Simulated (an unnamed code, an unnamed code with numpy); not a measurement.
# Carriers in TiO2, part 4 of 5

How do electrons and holes move in TiO2? Find the band edges, their curvature and the transport coefficients against doping.

unnamed code; DFT PBEsol, scalar-relativistic, plane waves, PAW; PAW set soft_1.

So far, gap on the ground-state mesh (eV): step 2 (a first look on a coarse mesh) 1.81; step 3 (rough relaxation) 1.88; step 4 (relaxing the structure) 1.87; step 5 (tighter thresholds) 1.87; step 7 (curvature at the band edges) 1.87.

**8. Boltzmann transport at constant relaxation time**

Boltzmann transport with one relaxation time: doping only moves the chemical potential, and τ drops out of the Seebeck and Hall coefficients.

This step: DFT PBEsol, scalar-relativistic, plane waves, PAW; PAW set soft_1 (unnamed code with numpy post-processing).

This step gave:

```
hole density-of-states mass at 300 K     : 2.6 m_e, all valleys
electron density-of-states mass at 300 K : 2.91 m_e, all valleys; rough where light
gap used                                 : 1.872 eV
```

Rigid bands, constant relaxation time; rows that the mesh does not resolve are left out. Transport, by row, the first 40 of 48 rows:

```
T (K)  doping (cm^-3, + holes)  mu - E_VBM (eV)  S x (uV/K)  S y (uV/K)  S z (uV/K)  sigma/tau x (1/(Ω m s))  sigma/tau y (1/(Ω m s))  sigma/tau z (1/(Ω m s))  kappa_e/tau x (W/(m K s))  kappa_e/tau y (W/(m K s))  kappa_e/tau z (W/(m K s))  S² sigma/tau x (W/(m K² s))  S² sigma/tau y (W/(m K² s))  S² sigma/tau z (W/(m K² s))  R_H, B along z (cm³/C)  Lorenz number (1e-8 V²/K²)  conductivity mass (m_e)  minority/majority carriers  mean S with tau ~ 1/DOS (uV/K)
  300                 -1.00e21            1.955      -133.4      -134.1      -134.1                  3.24e19                  2.71e19                  2.71e19                    1.93e14                    1.51e14                    1.51e14                      5.76e11                      4.87e11                      4.87e11                -0.00574                        1.91                    0.977                    1.50e-34                             -73
  300                 -3.00e20            1.906      -213.2      -224.7      -224.6                  1.04e19                  8.31e18                  8.32e18                    6.36e13                    4.54e13                    4.55e13                      4.73e11                      4.20e11                      4.20e11                 -0.0194                         1.9                    0.938                    3.40e-33                          -122.4
  300                 -1.00e20            1.871      -292.1      -313.6      -313.6                  3.61e18                  2.72e18                  2.72e18                    2.33e13                    1.55e13                    1.55e13                      3.08e11                      2.68e11                      2.68e11                 -0.0583                           2                    0.934                    3.90e-32                          -181.4
  300                 -3.00e19            1.837      -386.9      -414.4      -414.4                  1.10e18                  8.03e17                  8.04e17                    7.38e12                    4.71e12                    4.71e12                      1.65e11                      1.38e11                      1.38e11                  -0.194                        2.07                    0.935                    4.90e-31                          -269.8
  300                 -1.00e19            1.808      -478.5      -508.1        -508                  3.71e17                  2.66e17                  2.66e17                    2.50e12                    1.58e12                    1.58e12                      8.49e10                      6.87e10                      6.87e10                  -0.583                        2.09                    0.936                    4.50e-30                            -360
  300                 -3.00e18            1.776      -581.1      -611.4      -611.4                  1.12e17                  7.96e16                  7.97e16                    7.56e11                    4.75e11                    4.75e11                      3.77e10                      2.98e10                      2.98e10                   -1.94                         2.1                    0.937                    5.10e-29                          -462.1
  300                 -1.00e18            1.748      -675.5        -706        -706                  3.72e16                  2.65e16                  2.65e16                    2.53e11                    1.58e11                    1.59e11                      1.70e10                      1.32e10                      1.32e10                   -5.83                         2.1                    0.937                    4.60e-28                          -556.3
  300                 -1.00e17            1.688      -873.7      -904.4      -904.3                  3.72e15                  2.65e15                  2.65e15                    2.53e10                    1.58e10                    1.59e10                       2.84e9                       2.17e9                       2.17e9                   -58.3                         2.1                    0.937                    4.60e-26                          -754.6
  300                  1.00e17           0.1799       805.5       807.3       807.3                  9.64e14                  1.42e15                  1.42e15                     5.29e9                     7.50e9                     7.50e9                       6.25e8                       9.28e8                       9.28e8                    61.9                        1.77                     2.22                    4.60e-26                           776.4
  300                  1.00e18           0.1203       607.1       608.9       608.9                  9.64e15                  1.42e16                  1.42e16                    5.29e10                    7.51e10                    7.51e10                       3.55e9                       5.28e9                       5.28e9                    6.19                        1.78                     2.22                    4.60e-28                             578
  300                  3.00e18           0.0917       512.5       514.3       514.3                  2.89e16                  4.28e16                  4.28e16                    1.59e11                    2.26e11                    2.26e11                       7.60e9                      1.13e10                      1.13e10                    2.06                        1.78                     2.22                    5.10e-29                           483.4
  300                  1.00e19           0.0599       409.1       410.8       410.8                  9.66e16                  1.43e17                  1.43e17                    5.33e11                    7.57e11                    7.57e11                      1.62e10                      2.41e10                      2.41e10                   0.619                        1.78                     2.21                    4.40e-30                           380.1
  300                  3.00e19           0.0295       315.4       316.8       316.8                  2.91e17                  4.31e17                  4.31e17                    1.63e12                    2.31e12                    2.31e12                      2.89e10                      4.33e10                      4.32e10                   0.206                         1.8                      2.2                    4.60e-31                           286.6
  300                  1.00e20          -0.0087       215.5       215.8       215.8                  9.79e17                  1.46e18                  1.46e18                    5.70e12                    8.08e12                    8.08e12                      4.55e10                      6.80e10                      6.80e10                  0.0617                        1.87                     2.17                    3.10e-32                           187.3
  300                  3.00e20          -0.0575       133.8       130.7       130.7                  3.01e18                  4.51e18                  4.51e18                    1.89e13                    2.68e13                    2.68e13                      5.38e10                      7.70e10                      7.70e10                  0.0205                        2.01                     2.11                    1.60e-33                           106.6
  300                  1.00e21          -0.1562        66.8          60          60                  1.08e19                  1.52e19                  1.52e19                    7.31e13                    1.02e14                    1.02e14                      4.83e10                      5.45e10                      5.45e10                 0.00616                        2.24                     2.05                    1.00e-35                            43.1
  600                 -1.00e21            1.915        -209      -202.2      -202.2                  2.74e19                  2.20e19                  2.20e19                    2.68e14                    1.86e14                    1.86e14                      1.20e12                      9.00e11                      9.00e11                 -0.0058                        1.49                     1.18                    2.20e-17                          -136.9
  600                 -3.00e20            1.842      -304.6      -301.6      -301.5                  8.63e18                  6.90e18                  6.90e18                    8.44e13                    5.74e13                    5.74e13                      8.00e11                      6.28e11                      6.28e11                 -0.0195                        1.48                     1.13                    3.00e-16                          -220.1
  600                 -1.00e20            1.781      -396.2      -394.9      -394.8                  2.92e18                  2.33e18                  2.33e18                    2.87e13                    1.93e13                    1.93e13                      4.59e11                      3.63e11                      3.63e11                 -0.0587                        1.48                     1.12                    2.90e-15                          -306.5
  600                 -3.00e19            1.718      -498.7      -498.1      -498.1                  8.82e17                  7.00e17                  7.00e17                    8.68e12                    5.81e12                    5.81e12                      2.19e11                      1.74e11                      1.74e11                  -0.196                        1.48                     1.11                    3.30e-14                          -406.9
  600                 -1.00e19            1.661      -593.1      -592.6      -592.6                  2.95e17                  2.34e17                  2.34e17                    2.90e12                    1.94e12                    1.94e12                      1.04e11                      8.20e10                      8.21e10                  -0.587                        1.48                     1.11                    3.00e-13                          -500.6
  600                 -3.00e18            1.598      -696.7      -696.3      -696.3                  8.84e16                  7.01e16                  7.01e16                    8.71e11                    5.81e11                    5.82e11                      4.29e10                      3.40e10                      3.40e10                   -1.96                        1.48                     1.11                    3.30e-12                            -604
  600                 -1.00e18            1.542      -791.3        -791        -791                  2.95e16                  2.34e16                  2.34e16                    2.90e11                    1.94e11                    1.94e11                      1.85e10                      1.46e10                      1.46e10                   -5.87                        1.48                     1.11                    3.00e-11                          -698.6
  600                 -1.00e17            1.423      -989.7      -989.4      -989.4                  2.95e15                  2.34e15                  2.34e15                    2.91e10                    1.94e10                    1.94e10                       2.89e9                       2.29e9                       2.29e9                   -58.7                        1.48                     1.11                     3.00e-9                          -896.9
  600                  1.00e17           0.4077       889.7       884.1       884.1                  1.02e15                  1.48e15                  1.48e15                    1.13e10                    1.54e10                    1.54e10                       8.06e8                       1.16e9                       1.16e9                    61.4                        1.76                     2.12                     3.00e-9                           850.4
  600                  1.00e18           0.2886       691.3       685.7       685.7                  1.02e16                  1.48e16                  1.48e16                    1.13e11                    1.54e11                    1.54e11                       4.87e9                       6.96e9                       6.96e9                    6.14                        1.76                     2.12                    3.00e-11                             652
  600                  3.00e18           0.2316       596.7       591.1       591.1                  3.06e16                  4.44e16                  4.44e16                    3.39e11                    4.62e11                    4.62e11                      1.09e10                      1.55e10                      1.55e10                    2.05                        1.76                     2.12                    3.30e-12                           557.4
  600                  1.00e19           0.1689       493.1       487.4       487.4                  1.02e17                  1.48e17                  1.48e17                    1.13e12                    1.54e12                    1.54e12                      2.48e10                      3.52e10                      3.52e10                   0.614                        1.77                     2.12                    2.90e-13                           453.8
  600                  3.00e19           0.1105       398.9       393.1       393.1                  3.06e17                  4.45e17                  4.45e17                    3.41e12                    4.66e12                    4.66e12                      4.87e10                      6.87e10                      6.87e10                   0.204                        1.77                     2.12                    3.20e-14                           359.6
  600                  1.00e20           0.0429       296.8       290.5       290.5                  1.03e18                  1.49e18                  1.49e18                    1.16e13                    1.58e13                    1.58e13                      9.04e10                      1.26e11                      1.26e11                  0.0613                         1.8                     2.11                    2.60e-15                           257.6
  600                  3.00e20          -0.0294       206.9       199.7       199.7                  3.12e18                  4.48e18                  4.48e18                    3.62e13                    4.97e13                    4.97e13                      1.34e11                      1.79e11                      1.79e11                  0.0204                        1.87                      2.1                    2.10e-16                           168.1
  600                  1.00e21          -0.1442       118.1       111.5       111.5                  1.08e19                  1.48e19                  1.48e19                    1.34e14                    1.84e14                    1.84e14                      1.50e11                      1.84e11                      1.84e11                 0.00604                        2.07                      2.1                    6.90e-18                            80.7
  900                 -1.00e21            1.858      -250.8      -239.4      -239.4                  2.34e19                  1.80e19                  1.80e19                    2.79e14                    1.85e14                    1.85e14                      1.47e12                      1.03e12                      1.03e12                -0.00593                        1.21                     1.42                    1.90e-11                          -186.6
  900                 -3.00e20            1.756      -351.4      -341.4      -341.4                  7.26e18                  5.61e18                  5.61e18                    8.60e13                    5.66e13                    5.66e13                      8.97e11                      6.54e11                      6.54e11                 -0.0199                         1.2                     1.37                    2.30e-10                          -281.2
  900                 -1.00e20            1.669      -445.1      -435.6      -435.6                  2.45e18                  1.89e18                  1.89e18                    2.89e13                    1.90e13                    1.90e13                      4.85e11                      3.59e11                      3.59e11                 -0.0599                        1.19                     1.36                     2.10e-9                          -372.8
  900                 -3.00e19            1.574      -548.4      -539.2      -539.1                  7.37e17                  5.70e17                  5.70e17                    8.71e12                    5.71e12                    5.71e12                      2.22e11                      1.66e11                      1.66e11                    -0.2                        1.19                     1.35                     2.40e-8                          -475.4
  900                 -1.00e19            1.489        -643      -633.8      -633.8                  2.46e17                  1.90e17                  1.90e17                    2.91e12                    1.90e12                    1.90e12                      1.02e11                      7.63e10                      7.64e10                    -0.6                        1.19                     1.35                     2.20e-7                          -569.7
  900                 -3.00e18            1.395      -746.7      -737.5      -737.5                  7.38e16                  5.70e16                  5.71e16                    8.72e11                    5.72e11                    5.72e11                      4.11e10                      3.10e10                      3.10e10                      -2                        1.19                     1.35                     2.40e-6                          -673.3
  900                 -1.00e18             1.31      -841.4      -832.1      -832.1                  2.46e16                  1.90e16                  1.90e16                    2.92e11                    1.92e11                    1.92e11                      1.74e10                      1.32e10                      1.32e10                      -6                         1.2                     1.35                     2.20e-5                          -767.9
  900                 -1.00e17            1.132       -1037       -1026       -1026                  2.47e15                  1.91e15                  1.91e15                    4.19e10                    3.68e10                    3.68e10                       2.65e9                       2.01e9                       2.01e9                   -59.7                        2.04                     1.35                      0.0021                          -954.2
```

Wall times in the study that this comes from, which may hold more runs than are used here (unnamed code, PBEsol, TiO2, 12 atoms, cutoff 600 eV), all on 8 threads of Arm Neoverse V1, shared host:

| run | k-mesh | dense mesh | runs | wall time |
| --- | --- | --- | --- | --- |
| SCF | 4×4×4 | – | 1 | 2.2 s |
| cell relaxation | 4×4×4 | – | 1 | 9.2 s |
| cell relaxation | 6×6×6 | – | 2 | 28 to 29 s each |
| SCF, dense-mesh levels and bands, from a saved state | 6×6×6 | 8×8×8 | 1 | 15 s |
| SCF and states at listed k-points, from a saved state | 6×6×6 | – | 1 | 21 s |

Each time is that of one step. Some steps read the files of earlier runs, which need not all be listed here.

(Part 4 of 5 ends here.)

[Launcher and loader lines and one remark on files are left out of these logs.]

[Logs are printed without paths, hosts, clocks, repeated set-up lines and the standing remarks that a program may print on its own settings, such as how far it seeks lower states.]

[Hosts, paths, dates, database ids (printed as entryN), source tags and the programs' standing remarks are cut or masked in the printed files.]
